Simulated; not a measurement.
# Co_Ga (0) in a 54-atom cell of GaN (F-43m), part 2 of 2

One charge state (0) of a substitutional impurity in GaN (F-43m), run in a cell of 54 host atoms with 1 Ga taken out and 1 Co put in.

Plane-wave PAW DFT, r2SCAN; relaxation and single points of a defect supercell.

So far: The structure; Geometry, r2SCAN.

### Step 3. Single point

Level of this step: plane-wave PAW DFT, r2SCAN; single point of a neutral defect supercell on the structure relaxed with r2SCAN; PAW set soft_1.

This run also reports how far each state near the gap is spread, and the spin density at the nuclei.

Contents of q0_M2.point/input.yaml:

```yaml
crystal:
  checkpoint: "../q0_M2.relax.run"
  host: checkpoint
basis:
  ecutwfc: 500
  xc_grid: 2
hamiltonian:
  xc: r2scan
  pseudopotentials: { kind: paw, paw: { folder: soft_1 } }
kpoints:
  mp_grid: { grid: [2, 2, 2], shift: [0.5, 0.5, 0.5] }
magnetization:
  spin_polarized: true
  initial_magnetization: 2
  spin_locking: { lock_magnetization: hard }
scf:
  occupations: { method: fixed }
  max_iter: 80
output:
  forces: true
  eigenvalues: true
  charged_corrections:
    epsilon: 6.0
    static_epsilon: 10.56
    defect_position: [0.333333, 0.666667, 0.666667]
  eigenstates: { localisation: true }
  populations: true
  efg: {}
checkpoint:
  read: "../q0_M2.relax.run"
  write: "../q0_M2.point.run"
  compress: false
  write_wavefunctions: false
  write_every: 100000
```

Run with:

```sh
$ dft run input.yaml --threads 4 --pin off --max-ram 15073MiB --backend cpu --events-out ev --progress --plain --runs-dir out
```

Numbers of over 12 decimals in the logs are rounded to 6 here.

The program printed:

```text
[...]
crystal.checkpoint: the structure is that of <dir>, a `relax` run, at its step 9: its result, under r2scan at a charge of 0 e; 54 atoms read, 1 with a starting moment; crystal.structure_sha256 for this input is
[...]
Crystal: 54 atoms, lattice volume = 614.353 Å³
Basis set: ecut = 500 eV, 15593 PW (Γ), exchange–correlation on 144×144×144 points (8 copies of the dense FFT grid, shifted against one another)
Bands: 300, of which v1, the nominal top of the filled ones, is band 245 counted from 1 (244 counted from 0)
Symmetry: 1 space group operations
[...]
k-points: 4 of 8 (time reversal used)
[...]
Stability of the state it starts from, as read at its close in the collinear treatment: not read, because the mixer in use, unlike msr1, does not test its closes by its own steps (another_mixer); its run was given moments
Starting moments: Σ|m| = 2 μB on 1 of 54 sites; this step starts from the density that it was given
[...]
SCF iter   1: F=—  HF=-114100.397394 eV  |F-HF|=—  |Δ(HF+E_count)|=         —  Δρ=1.61e-6 (↑1.45e-6 ↓1.61e-6)  dr2=2.06e-8  dr2_τ=1.97e-10  dr2_m=8.59e-10  M=2.000 μB ∫|m|=2.495 μB  β_m=1.20  ethr=3.79e-11  ⟨swp⟩=3.5  Hψ=5905  notcnv=0
[...]
SCF iter   2: F=-114100.397394 eV  HF=-114100.397394 eV  |F-HF|=6.11e-8  |Δ(HF+E_count)|=   3.92e-8  Δρ=1.35e-6 (↑1.23e-6 ↓1.35e-6)  dr2=1.39e-8  dr2_τ=1.29e-10  dr2_m=7.99e-10  M=2.000 μB ∫|m|=2.495 μB  ethr=4.19e-12  ⟨swp⟩=3.0  Hψ=5821  notcnv=0
SCF 1 converged in 2 iterations: F = -114100.397394 eV  dr2 = 1.39e-8
[...]
this state was not tested for a lower state beside it, because the mixer in use, unlike msr1, does not test its closes by its own steps (another_mixer; see scf.mixing.algorithm and scf.lower_state_search)
SCF converged after 2 iterations
Magnetization: 2.0000 μB (246.0000 up, 244.0000 down)
Absolute magnetization: 2.4966 μB (∫|ρ↑−ρ↓|, with the PAW one-centre terms)
[...]
Per-site moments (μB) at R_I (Å): [(4.711733854456056e-5, 0.803299), (-0.000136253, 0.803152), (3.425483451609157e-5, 0.803019), [... 51 left out ...]
Free energy (F): -114100.397394 eV
[...]
Internal energy: -114100.397394 eV  (E = F + TS)
E sigma→0 (E₀):  -114100.397394 eV
Fermi energy:    10.176268 (↑ 10.176268, ↓ 9.962158) eV
[...]
--- Forces (eV/Å), atoms counted from 1 ---
  atom   1  Ga     0.00009312    -0.00143321    -0.00037107
  atom   2  N     -0.00066980     0.00090498     0.00011038
  [... 2 atoms left out ...]
  atom   5  Ga    -0.00011841    -0.00259827     0.00359032
  [... 11 atoms left out ...]
  atom  17  Ga    -0.00258166    -0.00185545     0.00128221
  atom  18  N     -0.00438995     0.00239668     0.00193717
  [... 2 atoms left out ...]
  atom  21  Ga    -0.00118210     0.00077545     0.00100208
  [... 3 atoms left out ...]
  atom  25  Ga    -0.00075649     0.00292083    -0.00047706
  [... 4 atoms left out ...]
  atom  30  N      0.00625418    -0.00096799    -0.00161172
  [... 2 atoms left out ...]
  atom  33  Ga     0.00193012     0.00296721     0.00455221
  atom  34  N      0.00125459    -0.01043845    -0.00223477
  atom  35  Co    -0.00251446     0.00620264     0.00567660
  atom  36  N      0.00061603     0.00350751    -0.00356829
  [... 18 atoms left out ...]
  max |Σ_I F_I| component: 8.57e-3 eV/Å
--- PAW observables at the nuclei: V_zz in 10²¹ V/m², potentials from the cell's mean, atoms counted from 1 ---
  [... 8 lines on atoms farther from the defect left out ...]
  atom   5  Ga V_zz =    +0.738492   η = 0.4633   by run symmetry: allowed
            electrostatic potential = -4135.177649 V   contact ρ = 191345.720594 e/Å³   contact ρ_s (e/Å³): all electrons +0.262509, valence +0.257352
  [... 22 lines on atoms farther from the defect left out ...]
  atom  17  Ga V_zz =    -0.664927   η = 0.3061   by run symmetry: allowed
[...]
atom  18  N  V_zz =    -0.646061   η = 0.9240   by run symmetry: allowed
[...]
atom  21  Ga V_zz =    -1.282216   η = 0.9774   by run symmetry: allowed
[...]
atom  25  Ga V_zz =    -1.271053   η = 0.9876   by run symmetry: allowed
[...]
atom  30  N  V_zz =    +1.876563   η = 0.2797   by run symmetry: allowed
[...]
atom  33  Ga V_zz =    +0.456495   η = 0.4002   by run symmetry: allowed
[...]
atom  34  N  V_zz =    +1.899203   η = 0.2596   by run symmetry: allowed
[...]
atom  35  Co V_zz =    -6.173289   η = 0.4573   by run symmetry: allowed
[...]
atom  36  N  V_zz =    -1.809033   η = 0.3272   by run symmetry: allowed
[...]
--- Band table (eV; the first three rows and the last of 8) ---
[...]
[... further k-points left out ...]
--- Löwdin populations: 54 sites ---
  site symbol       q [e]    m [muB]
     0     Ga     12.1641     0.0001
     1      N      5.8059    -0.0002
  [... 2 atoms left out ...]
     4     Ga     12.1840     0.0064
  [... 11 atoms left out ...]
    16     Ga     12.1812     0.0058
    17      N      5.8468     0.0423
  [... 2 atoms left out ...]
    20     Ga     12.1855     0.0069
  [... 3 atoms left out ...]
    24     Ga     12.1856     0.0068
  [... 4 atoms left out ...]
    29      N      5.8109    -0.0415
  [... 2 atoms left out ...]
    32     Ga     12.1797     0.0079
    33      N      5.8095    -0.0442
    34     Co     15.7603     1.8945
    35      N      5.8761     0.1119
  [... 18 atoms left out ...]
  spilling = 0.001805 (of n_electrons = 490.000000)
```

Elapsed: 2.1 min, on 4 threads of Arm Neoverse V1, shared host; peak memory 4.9 GiB; 7.5 min of CPU time.

States next to the filling edge at the first k-point, on the run's own zero (eigenstates.tsv). The participation number counts the atoms that a state is spread over, of 54; bands count from 0.

```tsv
spin	band	energy (eV)	occupation	participation	largest share on	share
down	238	8.838	1.00	35.3	N24	0.04
down	239	8.839	1.00	35.5	N54	0.04
down	240	9.286	1.00	31.2	N38	0.05
down	241	9.288	1.00	31.4	N38	0.05
down	242	9.870	1.00	2.1	Co35	0.68
down	243	9.889	1.00	2.0	Co35	0.69
down	244	12.060	0.00	2.2	Co35	0.67
down	245	12.138	0.00	7.1	Co35	0.36
down	246	12.310	0.00	2.1	Co35	0.67
down	247	12.508	0.00	8.4	Co35	0.33
down	248	14.104	0.00	53.1	N4	0.02
up	240	9.136	1.00	9.0	Co35	0.31
up	241	9.182	1.00	11.1	Co35	0.27
up	242	9.238	1.00	27.6	Co35	0.09
up	243	9.268	1.00	18.4	Co35	0.18
up	244	9.793	1.00	4.8	Co35	0.37
up	245	10.176	1.00	5.8	Co35	0.33
up	246	10.337	0.00	5.2	Co35	0.36
up	247	12.329	0.00	53.2	N38	0.02
up	248	14.089	0.00	53.2	N4	0.02
up	249	14.164	0.00	50.1	Ga15	0.03
up	250	14.166	0.00	50.1	Ga11	0.03
```

Under r2SCAN at the first k-point of a 2×2×2 shifted mesh, the highest filled state is spin up, spread over 6 of 54 atoms, and the lowest empty one, 0.16 eV above it, is spin up, spread over 5 of 54 atoms.

Löwdin populations of the atoms near the centre, and their excess over far atoms of the same element, which can also hold differences between inequivalent host sites (the log counts sites from 0):

```tsv
atom	distance from the centre (Å)	electrons	excess
Co35	0.01	15.760	-
N34	1.92	5.809	0.006
N30	1.94	5.811	0.007
N18	1.95	5.847	0.043
N36	1.96	5.876	0.072
Ga21	3.15	12.185	0.021
Ga5	3.17	12.184	0.020
Ga17	3.17	12.181	0.017
```

The largest moments in the atoms' spheres: Co35 1.75, N36 0.06, N34 -0.04, N30 -0.04, N20 -0.02, N18 0.02 μB.

Contact couplings A = (2/3) μ0 ge μB gN μN ρs / (2S h), for each element's most abundant magnetic isotope:

```tsv
atom	isotope	distance from the centre (Å)	contact spin density (e/Å³)	A (MHz)
Co35	59Co	0.01	-0.915	-71.7
Ga51	69Ga	3.17	0.330	26.3
Ga47	69Ga	3.18	0.326	26.0
Ga33	69Ga	3.17	0.317	25.3
Ga29	69Ga	3.18	0.315	25.1
Ga21	69Ga	3.15	0.300	23.9
Ga25	69Ga	3.17	0.295	23.5
Ga13	69Ga	3.18	0.263	21.0
Ga5	69Ga	3.17	0.263	20.9
Ga17	69Ga	3.17	0.246	19.6
```

From the caveats of place-levels on the r2SCAN run of this state at a 2×2×2 shifted mesh, each cut to its opening words:

- charge 0 (2 μB): filled levels lie above empty ones at the fixed electron count
- charge 0 (2 μB): flagged: stability check not made

### Step 4. Results

| Item | Value |
| --- | --- |
| charge | 0 |
| total moment | 2.00 μB, locked in the input |
| energy over the lowest state of this charge, uncorrected | 0.33 eV |
| energy gained in the first finished relaxation of this state as set up | 1.34 eV, from the randomly displaced start |
| largest displacement from the ideal sites | 0.03 Å |
| neighbours of Co35 | N 1.93, N 1.93, N 1.95, N 1.95, Ga 3.16, Ga 3.16, Ga 3.17, Ga 3.17, Ga 3.17, Ga 3.18, Ga 3.18, Ga 3.18, Ga 3.18, Ga 3.18 Å |
| move of Co35 off its site | 0.01 Å |
| highest filled state at the first k-point | spin up, spread over 6 of 54 atoms |
| lowest empty state at the first k-point | 0.16 eV above it, spin up, spread over 5 of 54 atoms |
| largest moment in an atom's sphere | 1.75 μB on Co35 |
| largest contact hyperfine coupling | -72 MHz (59Co, Co35) |

What this shows: At charge 0 the cell relaxes by 1.34 eV from its start (a figure that depends in part on that start) in its first finished relaxation; after the last one (r2SCAN) atoms stand up to 0.03 Å from the ideal sites; at the first k-point the highest filled state is spread over 6 of 54 atoms and the lowest empty one lies 0.16 eV above it. place-levels (r2SCAN) holds charge 0 at 4 μB (lowest), 2 μB (0.33 eV over the lowest) and 0 μB (1.37 eV over the lowest), and puts (+1/0) at 0.14 eV and (0/−1) at 1.30 eV above the valence top, with a gap of 2.17 eV. Another run of this charge, with another spin or start, lies 0.33 eV lower under r2SCAN at a 2×2×2 shifted mesh, so this is not the ground state. The energy fell by 1.336 eV from the randomly displaced start; against the sites as typed, N34 ends farthest off, by 0.03 Å, once the mean shift is taken out. Keep in mind: r2SCAN makes the gap too small and tends to spread out bound carriers.

[Logs are printed without paths, hosts, clocks, repeated set-up lines and the standing remarks that a program may print on its own settings, such as how far it seeks lower states.]

[Hosts, paths, dates, database ids (printed as entryN), source tags and the programs' standing remarks are cut or masked in the printed files.]

[A defect's name tells the site on which it was built; relaxed atoms can leave that site.]

[For some hosts the program warned that the k-mesh of the response run may be too coarse for force constants and the static dielectric constant; such warnings are not shown here.]
